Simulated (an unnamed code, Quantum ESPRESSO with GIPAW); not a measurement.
# CF4: from the crystal structure to its NMR spectrum

Aim: the magnetic shielding of every site in CF4.

Main program and level: Quantum ESPRESSO with GIPAW 8.0dev (patched build); DFT, PBEsol, plane-wave PAW (pslibrary 1.0.0 recipes), scalar-relativistic, GIPAW; a patched development version of the program.

## (1) Starting point

Symmetry: C2/c, No. 15, monoclinic system. The conventional cell has a = 8.435 Å, b = 4.320 Å, c = 8.403 Å, α = 90.00°, β = 119.54°, γ = 90.00°. Nearest to F lie 1 C at 1.33 Å. C has 4 F at 1.33 Å nearest. Farther neighbours and most contacts between anions are not listed.

The cell is an entry of the Crystallography Open Database; it need not be the form that is stable at ambient conditions.

This structure had its atoms relaxed beforehand (DFT, PBEsol, plane-wave PAW (pslibrary 1.0.0 recipes), Quantum ESPRESSO with GIPAW), starting from the database entry, since shieldings follow bond lengths closely.

## (2) Self-consistent run

GIPAW is a response on top of the ground state, so the wavefunctions come first. Their errors pass straight into the induced current, hence the tight threshold. No empty states are asked for: the response is solved without them. The mesh has a spacing of 0.43 Å⁻¹ at most. The PAW files were made with ld1.x from the pslibrary 1.0.0 recipes, with GIPAW reconstruction switched on (the recipe of F slightly mended, as the packaged one fails to give a sound file).

Input file scf.in:

```
&control
  calculation = 'scf'
  prefix = 'x'
  outdir = './tmp/'
  pseudo_dir = './'
/
&system
  ibrav = 0
  nat = 10
  ntyp = 2
  ecutwfc = 55
  ecutrho = 330
  nbnd = 32
/
&electrons
  conv_thr = 1.0d-10
  mixing_beta = 0.7
  electron_maxstep = 100
/
ATOMIC_SPECIES
  F 18.998 F.pbesol-n-kjpaw_psl.1.0.0-gipaw.UPF
  C 12.011 C.pbesol-n-kjpaw_psl.1.0.0-gipaw.UPF
CELL_PARAMETERS angstrom
  4.21750000 -2.16000000 0.00000000
  4.21750000 2.16000000 0.00000000
  -4.14229350 0.00000000 7.31089290
ATOMIC_POSITIONS crystal
  F 0.14669442 0.58789428 0.74195643
  F 0.41210572 0.85330558 0.75804357
  F 0.85330558 0.41210572 0.25804357
  F 0.58789428 0.14669442 0.24195643
  F 0.57014869 0.29588251 0.60177797
  F 0.70411749 0.42985131 0.89822203
  F 0.42985131 0.70411749 0.39822203
  F 0.29588251 0.57014869 0.10177797
  C 0.45841532 0.54158468 0.75000000
  C 0.54158468 0.45841532 0.25000000
K_POINTS automatic
  4 4 2 0 0 0
```

On the command line:

```sh
$ mpirun -np 4 pw.x -nk 4 -in scf.in > scf.out
```

What it wrote:

```text
using ibrav=0 with symmetry is DISCOURAGED, use correct ibrav instead

     bravais-lattice index     =            0
     lattice parameter (alat)  =       8.9544  a.u.
     unit-cell volume          =     898.8886 (a.u.)^3
     number of atoms/cell      =           10
     number of atomic types    =            2
     number of electrons       =        64.00
     number of Kohn-Sham states=           32
     kinetic-energy cutoff     =      55.0000  Ry
     charge density cutoff     =     330.0000  Ry
     scf convergence threshold =      1.0E-10
     mixing beta               =       0.7000
     number of iterations used =            8  plain     mixing
     Exchange-correlation= SLA-PW-PSX-PSC
                           (   1   4  10   8   0   0   0)
[...]
F                 7.00    18.99800     F ( 1.00)
     C                 4.00    12.01100     C ( 1.00)

      4 Sym. Ops., with inversion, found ( 2 have fractional translation)
[...]
number of k points=    14
[...]
Dense  grid:    91009 G-vectors     FFT dimensions: (  54,  54,  96)

     Smooth grid:    49505 G-vectors     FFT dimensions: (  45,  45,  80)

     Check: negative core charge=   -0.000006

     Initial potential from superposition of free atoms

     starting charge      63.9999, renormalised to      64.0000
     Starting wfcs are   40 randomized atomic wfcs

     Self-consistent Calculation

     iteration #  1     ecut=    55.00 Ry     beta= 0.70
     Davidson diagonalization with overlap
     ethr =  1.00E-02,  avg # of iterations =  2.0

     total energy              =    -506.04299211 Ry
     estimated scf accuracy    <       0.90901702 Ry

     iteration #  2     ecut=    55.00 Ry     beta= 0.70
     Davidson diagonalization with overlap
     ethr =  1.42E-03,  avg # of iterations =  4.1

     total energy              =    -506.33176463 Ry
     estimated scf accuracy    <       0.95152598 Ry

     iteration #  3     ecut=    55.00 Ry     beta= 0.70
     Davidson diagonalization with overlap
     ethr =  1.42E-03,  avg # of iterations =  2.9

     total energy              =    -506.47458030 Ry
     estimated scf accuracy    <       0.02450791 Ry

[...]
total energy              =    -506.49895892 Ry
[...]
iteration # 14     ecut=    55.00 Ry     beta= 0.70
     Davidson diagonalization with overlap
     ethr =  2.31E-12,  avg # of iterations =  2.0

     total energy              =    -506.49895892 Ry
     estimated scf accuracy    <          7.4E-10 Ry

     iteration # 15     ecut=    55.00 Ry     beta= 0.70
     Davidson diagonalization with overlap
     ethr =  1.15E-12,  avg # of iterations =  4.0

     End of self-consistent calculation
     [one-electron energies left out]

!    total energy              =    -506.49895892 Ry
     total all-electron energy =     -1745.481065 Ry
     estimated scf accuracy    <          2.8E-11 Ry

     The total energy is the sum of the following terms:
     one-electron contribution =    -296.70885827 Ry
     hartree contribution      =     178.26999731 Ry
     xc contribution           =     -84.30721229 Ry
     ewald contribution        =    -206.19789653 Ry
     one-center paw contrib.   =     -97.55498914 Ry

     convergence has been achieved in  15 iterations
[...]
JOB DONE.
```

The job ended after 29 s (4 MPI ranks of Arm Neoverse V2, shared host; peak memory 0.57 GiB; 1.9 min of CPU time).

It converged in 15 cycles to an estimated accuracy of 3e-11 Ry, on 14 irreducible k-points.

## (3) Shieldings

A uniform field breaks periodicity, so gipaw.x applies it as a wave of small q and takes the limit. It solves for the first-order states, builds the induced current and gets the field at each nucleus by Biot–Savart; the PAW spheres add what the smooth waves miss near the nuclei. pawproj makes the reconstruction use the PAW data sets' own projectors.

Input file nmr.in:

```
&inputgipaw
  job = 'nmr'
  prefix = 'x'
  tmp_dir = './tmp/'
  restart_mode = 'from_scratch'
  verbosity = 'low'
  q_gipaw = 0.01
  spline_ps = .true.
  conv_threshold = 1.0d-11
  use_nmr_macroscopic_shape = .false.
  pawproj(1) = .true.
  pawproj(2) = .true.
/
```

On the command line:

```sh
$ mpirun -np 4 gipaw.x -in nmr.in > nmr.out
```

What it wrote:

```text
[banner, memory and clock lines left out]
[a note of our patched build left out]

     Parallelizing q-star over 1 images

     IMPORTANT: XC functional enforced from input :
     Exchange-correlation= PBESOL
                           (   1   4  10   8   0   0   0)
     Any further DFT definition will be discarded
     Please, verify this is what you really want

     Check: negative core charge=   -0.000006
[...]
alpha_pv=     49.0564 eV

     spline_ps is .false., expect some extrapolation errors

     q-space interpolation up to    66.00 Rydberg

     GIPAW job: nmr
     NMR macroscopic correction: no
[...]
Computing the magnetic susceptibility     isolve=0    ethr=  0.1000E-10
     Starting from scratch
     k-point #    1 of    14      pool #  1    cpu time:       0.5
[...]
End of magnetic susceptibility calculation

     f-sum rule (1st term):
           -53.2420         -0.0000         -0.0037
            -0.0000        -53.2451          0.0000
            -0.0037         -0.0000        -53.2401

     f-sum rule (2nd term):
            -2.9917         -0.0000          0.0037
             0.0000         -2.9886         -0.0000
             0.0037         -0.0000         -2.9937

     f-sum rule (should be   -56.2135):
           -56.2337         -0.0000         -0.0000
            -0.0000        -56.2337          0.0000
            -0.0000         -0.0000        -56.2338

[... susceptibilities left out ...]
     Contributions to the NMR chemical shifts: -------------------------------

     Macroscopic shape contribution in ppm:                    0.00
             0.0000          0.0000          0.0000
             0.0000          0.0000          0.0000
             0.0000          0.0000          0.0000

     Core contribution in ppm:

     Atom  1  F   pos: (  0.005218  0.201119  1.144755)  core sigma:         305.83
     Atom  2  F   pos: (  0.463619  0.201119  1.169576)  core sigma:         305.83
     Atom  3  F   pos: (  0.900712 -0.201119  0.398132)  core sigma:         305.83
     Atom  4  F   pos: (  0.442312 -0.201119  0.373311)  core sigma:         305.83
     Atom  5  F   pos: (  0.244752 -0.125023  0.928475)  core sigma:         305.83
     Atom  6  F   pos: (  0.224085 -0.125023  1.385855)  core sigma:         305.83
     Atom  7  F   pos: (  0.661178  0.125023  0.614412)  core sigma:         305.83
     Atom  8  F   pos: (  0.681846  0.125023  0.157032)  core sigma:         305.83
     Atom  9  C   pos: (  0.234418  0.037912  1.157165)  core sigma:         199.99
     Atom 10  C   pos: (  0.671512 -0.037912  0.385722)  core sigma:         199.99

     Bare contribution in ppm:

     Atom  1  F   pos: (  0.005218  0.201119  1.144755)  bare sigma:          75.29
[...]
Atom  2  F   pos: (  0.463619  0.201119  1.169576)  bare sigma:          75.29
[...]
Atom  3  F   pos: (  0.900712 -0.201119  0.398132)  bare sigma:          75.29
[...]
Atom  4  F   pos: (  0.442312 -0.201119  0.373311)  bare sigma:          75.29
[...]
Atom  5  F   pos: (  0.244752 -0.125023  0.928475)  bare sigma:          74.79
[...]
Atom  6  F   pos: (  0.224085 -0.125023  1.385855)  bare sigma:          74.79
[...]
Atom  7  F   pos: (  0.661178  0.125023  0.614412)  bare sigma:          74.79
[...]
Atom  8  F   pos: (  0.681846  0.125023  0.157032)  bare sigma:          74.79
[...]
Atom  9  C   pos: (  0.234418  0.037912  1.157165)  bare sigma:         -65.53
[...]
Atom 10  C   pos: (  0.671512 -0.037912  0.385722)  bare sigma:         -65.53
[...]
Diamagnetic contribution in ppm:

     Atom  1  F   pos: (  0.005218  0.201119  1.144755)  dia sigma:          42.82
[...]
Atom  2  F   pos: (  0.463619  0.201119  1.169576)  dia sigma:          42.82
[...]
Atom  3  F   pos: (  0.900712 -0.201119  0.398132)  dia sigma:          42.82
[...]
Atom  4  F   pos: (  0.442312 -0.201119  0.373311)  dia sigma:          42.82
[...]
Atom  5  F   pos: (  0.244752 -0.125023  0.928475)  dia sigma:          42.83
[...]
Atom  6  F   pos: (  0.224085 -0.125023  1.385855)  dia sigma:          42.83
[...]
Atom  7  F   pos: (  0.661178  0.125023  0.614412)  dia sigma:          42.83
[...]
Atom  8  F   pos: (  0.681846  0.125023  0.157032)  dia sigma:          42.83
[...]
Atom  9  C   pos: (  0.234418  0.037912  1.157165)  dia sigma:           3.95
[...]
Atom 10  C   pos: (  0.671512 -0.037912  0.385722)  dia sigma:           3.95
[...]
Paramagnetic contribution in ppm:

     Atom  1  F   pos: (  0.005218  0.201119  1.144755)  para sigma:          95.44
[...]
Atom  2  F   pos: (  0.463619  0.201119  1.169576)  para sigma:          95.44
[...]
Atom  3  F   pos: (  0.900712 -0.201119  0.398132)  para sigma:          95.44
[...]
Atom  4  F   pos: (  0.442312 -0.201119  0.373311)  para sigma:          95.44
[...]
Atom  5  F   pos: (  0.244752 -0.125023  0.928475)  para sigma:          92.95
[...]
Atom  6  F   pos: (  0.224085 -0.125023  1.385855)  para sigma:          92.95
[...]
Atom  7  F   pos: (  0.661178  0.125023  0.614412)  para sigma:          92.95
[...]
Atom  8  F   pos: (  0.681846  0.125023  0.157032)  para sigma:          92.95
[...]
Atom  9  C   pos: (  0.234418  0.037912  1.157165)  para sigma:         -78.47
[...]
Atom 10  C   pos: (  0.671512 -0.037912  0.385722)  para sigma:         -78.47
[...]
Paramagnetic US occ-occ contribution in ppm:

     Atom  1  F   pos: (  0.005218  0.201119  1.144755)  para_oo sigma:          -2.03
[...]
Atom  2  F   pos: (  0.463619  0.201119  1.169576)  para_oo sigma:          -2.03
[...]
Atom  3  F   pos: (  0.900712 -0.201119  0.398132)  para_oo sigma:          -2.03
[...]
Atom  4  F   pos: (  0.442312 -0.201119  0.373311)  para_oo sigma:          -2.03
[...]
Atom  5  F   pos: (  0.244752 -0.125023  0.928475)  para_oo sigma:          -2.07
[...]
Atom  6  F   pos: (  0.224085 -0.125023  1.385855)  para_oo sigma:          -2.07
[...]
Atom  7  F   pos: (  0.661178  0.125023  0.614412)  para_oo sigma:          -2.07
[...]
Atom  8  F   pos: (  0.681846  0.125023  0.157032)  para_oo sigma:          -2.07
[...]
Atom  9  C   pos: (  0.234418  0.037912  1.157165)  para_oo sigma:          -0.39
[...]
Atom 10  C   pos: (  0.671512 -0.037912  0.385722)  para_oo sigma:          -0.39
[...]
Paramagnetic US L_R Q_R contribution in ppm:

     Atom  1  F   pos: (  0.005218  0.201119  1.144755)  para_lq sigma:        -315.86
[...]
Atom  2  F   pos: (  0.463619  0.201119  1.169576)  para_lq sigma:        -315.86
[...]
Atom  3  F   pos: (  0.900712 -0.201119  0.398132)  para_lq sigma:        -315.86
[...]
Atom  4  F   pos: (  0.442312 -0.201119  0.373311)  para_lq sigma:        -315.86
[...]
Atom  5  F   pos: (  0.244752 -0.125023  0.928475)  para_lq sigma:        -315.59
[...]
Atom  6  F   pos: (  0.224085 -0.125023  1.385855)  para_lq sigma:        -315.59
[...]
Atom  7  F   pos: (  0.661178  0.125023  0.614412)  para_lq sigma:        -315.59
[...]
Atom  8  F   pos: (  0.681846  0.125023  0.157032)  para_lq sigma:        -315.59
[...]
Atom  9  C   pos: (  0.234418  0.037912  1.157165)  para_lq sigma:         -29.18
[...]
Atom 10  C   pos: (  0.671512 -0.037912  0.385722)  para_lq sigma:         -29.18
[...]
Total NMR chemical shifts in ppm: ---------------------------------------
     (adopting the Simpson convention for anisotropy and asymmetry)-----------

     Atom  1  F   pos: (  0.005218  0.201119  1.144755)  Total sigma:         201.49
           256.3701        -76.4655          5.3724
           -77.9721        203.0234         -3.2447
             6.0387         -3.2041        145.0836

     F       1    anisotropy:    165.23    eta:    0.0314
[...]
Atom  2  F   pos: (  0.463619  0.201119  1.169576)  Total sigma:         201.49
[... its tensor is left out ...]
     Atom  3  F   pos: (  0.900712 -0.201119  0.398132)  Total sigma:         201.49
[... its tensor is left out ...]
     Atom  4  F   pos: (  0.442312 -0.201119  0.373311)  Total sigma:         201.49
[... its tensor is left out ...]
     Atom  5  F   pos: (  0.244752 -0.125023  0.928475)  Total sigma:         198.73
           145.8325         -4.3545         -5.0754
            -5.2897        197.2018         73.7799
            -6.0261         75.3036        253.1425

     F       5    anisotropy:    159.60    eta:    0.0151
[...]
Atom  6  F   pos: (  0.224085 -0.125023  1.385855)  Total sigma:         198.73
[... its tensor is left out ...]
     Atom  7  F   pos: (  0.661178  0.125023  0.614412)  Total sigma:         198.73
[... its tensor is left out ...]
     Atom  8  F   pos: (  0.681846  0.125023  0.157032)  Total sigma:         198.73
[... its tensor is left out ...]
     Atom  9  C   pos: (  0.234418  0.037912  1.157165)  Total sigma:          30.37
            30.4967         -0.0000         -0.5811
            -0.0000         29.9484          0.0000
            -0.4579          0.0000         30.6665

     C       9    anisotropy:      1.11    eta:    0.1449
[...]
Atom 10  C   pos: (  0.671512 -0.037912  0.385722)  Total sigma:          30.37
[... its tensor is left out ...]
```

It took 5 min on 4 MPI ranks; peak memory 0.4 GiB; 20 min of CPU time.

The f-sum rule is met to 0.020 of 56.2 (0.04 %). Converged shieldings require that this miss be small, but a small miss does not prove them.

From the symmetric part of each tensor, with principal values σ11 ≤ σ22 ≤ σ33: σ_iso is their mean, the span is σ33 − σ11 and the skew 3(σ_iso − σ22)/span. (gipaw.x prints an anisotropy in another convention.)

```
site  atom no.  atoms in cell  σ_iso (ppm)  span (ppm)  skew
F(1)         1              4        201.5       167.0  0.96
F(2)         5              4        198.7       160.4  0.98
   C         9              2         30.4         1.2  0.82
```

The macroscopic shape term is switched off. For a spherical sample the valence susceptibility of this run would add about 6 ppm to every site, a rough estimate, since the susceptibility converges slowly and lacks part of the PAW terms. Differences within the crystal don't depend on it, but shieldings of different compounds can't be compared to better than a few ppm without it.

In this run the largest span is that of F(1) (site symmetry 1), with principal values 144.7, 148.1 and 311.6 ppm. On F(1) the most shielded direction lies along its short bond to C: a field along the bond can't mix the bonding orbital with those across it, so the paramagnetic term is smallest there. On F(2) the most shielded direction lies along its short bond to C: a field along the bond can't mix the bonding orbital with those across it, so the paramagnetic term is smallest there.

How the isotropic values are made up (ppm). The core part is that of the free atom's core; bare is the current of the smooth valence states; the last two are what the PAW spheres add to the diamagnetic and the paramagnetic current:

```
site   core   bare  reconstruction, dia  reconstruction, para
F(1)  305.8   75.3                 42.8                -222.4
F(2)  305.8   74.8                 42.8                -224.7
   C  200.0  -65.5                  3.9                -108.0
```

## (4) Sites, surroundings and shifts

A shielding is counted from the bare nucleus and a shift from a reference compound, with the opposite sign. Here the reference is a mean over several measured solids, with the slope held at one.

To turn shieldings into shifts, lines fitted to measured solids are used. 13C: δ = (162.2 − σ), zero at TMS, fitted to 6 measured values, from C, KHCO3, Li2CO3, MgCO3, Na2CO3 and SiC, with a scatter of 0.77 ppm r.m.s., on σ without the shape term. Kinds of site that fitted badly were split off after the misses were seen, so the scatter is that of the points kept.

Covalently bonded atoms count as neighbours within 1.18 times the sum of their radii. Otherwise a cation's neighbours lie within 1.2 times its shortest bond (1.3 for large cations, each anion's radius taken off where they differ), and an anion's are the cations that count it.

```
site  atom no.  atoms in cell  surroundings  bonds (Å)  δ_iso (ppm)
F(1)         1              4    bound to C      1.335            -
F(2)         5              4    bound to C      1.331            -
   C         9              2           CF4      1.333        131.9
```

The 2 F sites spread over 2.8 ppm in shielding, from F(2) (least shielded) to F(1).

Simulated spectrum: 13C static powder, 9.4 T (100.7 MHz), lines broadened by 0.8 ppm; rigid lattice, with dipolar and J couplings left out.

δ (ppm), intensity and a bar:
```
   135.53       0.00 
   135.29       0.00 
   135.05       0.01 
   134.82       0.01 
   134.60       0.01 
   134.36       0.01 
   134.12       0.01 
   133.90       0.01 
   133.67       0.02 
   133.43       0.02 #
   133.21       0.03 #
   132.97       0.08 ##
   132.73       0.20 ######
   132.50       0.47 ##############
   132.28       0.79 ########################
   132.04       0.99 ##############################
   131.98       1.00 ##############################
   131.80       0.94 ############################
   131.58       0.77 #######################
   131.35       0.56 #################
   131.11       0.34 ##########
   130.89       0.18 #####
   130.65       0.08 ##
   130.41       0.04 #
   130.18       0.02 #
   129.96       0.02 
   129.72       0.01 
   129.48       0.01 
   129.26       0.01 
   129.03       0.01 
   128.79       0.01 
   128.57       0.00 
   128.33       0.00 
   128.09       0.00 
   127.88       0.00
```

Most prominent maxima (ppm: height): 131.98: 1.00.

Simulated spectrum: 19F MAS at 25 kHz, 16.4 T (657.3 MHz), lines broadened by 2 ppm; the axis counts ppm from the isotropic position of F(1), as −Δσ; rigid lattice, with dipolar and J couplings left out. Lines over 1.5 % of the strongest (ppm: area): 116.9: 0.02, 114.1: 0.02, 78.8: 0.15, 76.1: 0.17, 40.8: 0.98, 38.0: 1.00, 2.8: 0.96, 0.0: 0.89, -35.3: 0.38, -38.0: 0.37, -73.3: 0.34, -76.1: 0.35, -111.3: 0.07, -114.1: 0.08, -149.4: 0.02, -152.1: 0.02. Spinning sidebands lie 38.0 ppm apart.

At this broadening the 2 isotropic lines are resolved; in a real sample the residual dipolar coupling among these abundant spins may hide that.

## (5) What the settings change

Each row names what was changed: the structure as given shows what the relaxation did; another mesh tests the sampling of the zone; the other centring of the mesh tests the sampling.

Changes of σ_iso (ppm) against the run above (PBEsol, cutoffs 55 and 330 Ry, mesh 4×4×2, 22 min). Times are CPU times of pw.x and gipaw.x together, on 4 MPI ranks of Arm Neoverse V2, shared host; on a shared host they are rough.

```
               run  CPU time  f-sum miss  F(1)  F(2)     C
structure as given    22 min       0.020  +7.2  +1.9  +2.6
        mesh 5×5×3    36 min       0.020  +0.0  +0.0  +0.0
      mesh shifted    16 min       0.020  +0.0  +0.0  -0.0
```

The largest move is +7.2 ppm, on F(1), from structure as given.

## (6) What came out

| Quantity | Value |
| --- | --- |
| 13C shift | 131.9 ppm |
| 19F shielding without shape term | 198.7, 201.5 ppm |

13C has one site (CF4), with isotropic shift 131.9 ppm. Going to mesh 5×5×3 changes no isotropic shielding by more than 0.0094 ppm, so the main run is converged in that respect. A higher cutoff was not carried through on these files. Groups such as CF4 often reorient fast at room temperature, which averages anisotropies and couplings that this rigid-lattice calculation keeps whole. This build of gipaw.x prints that it is not audited and that its numbers are no references by themselves. It also reports spline_ps as false although the input sets it; why was not traced. The field gradients use PAW files made for PBE.

[Banner, clock, file and message-heading lines were taken out of the pw.x and gipaw.x logs.]

[Logs are printed without paths, hosts, clocks, repeated set-up lines and the standing remarks that a program may print on its own settings, such as how far it seeks lower states.]

[Hosts, paths, dates, database ids (printed as entryN), source tags and the programs' standing remarks are cut or masked in the printed files.]

[Where no reference line passes its bar on scatter, no shift is given, so a measured shift of this compound may stand uncompared.]
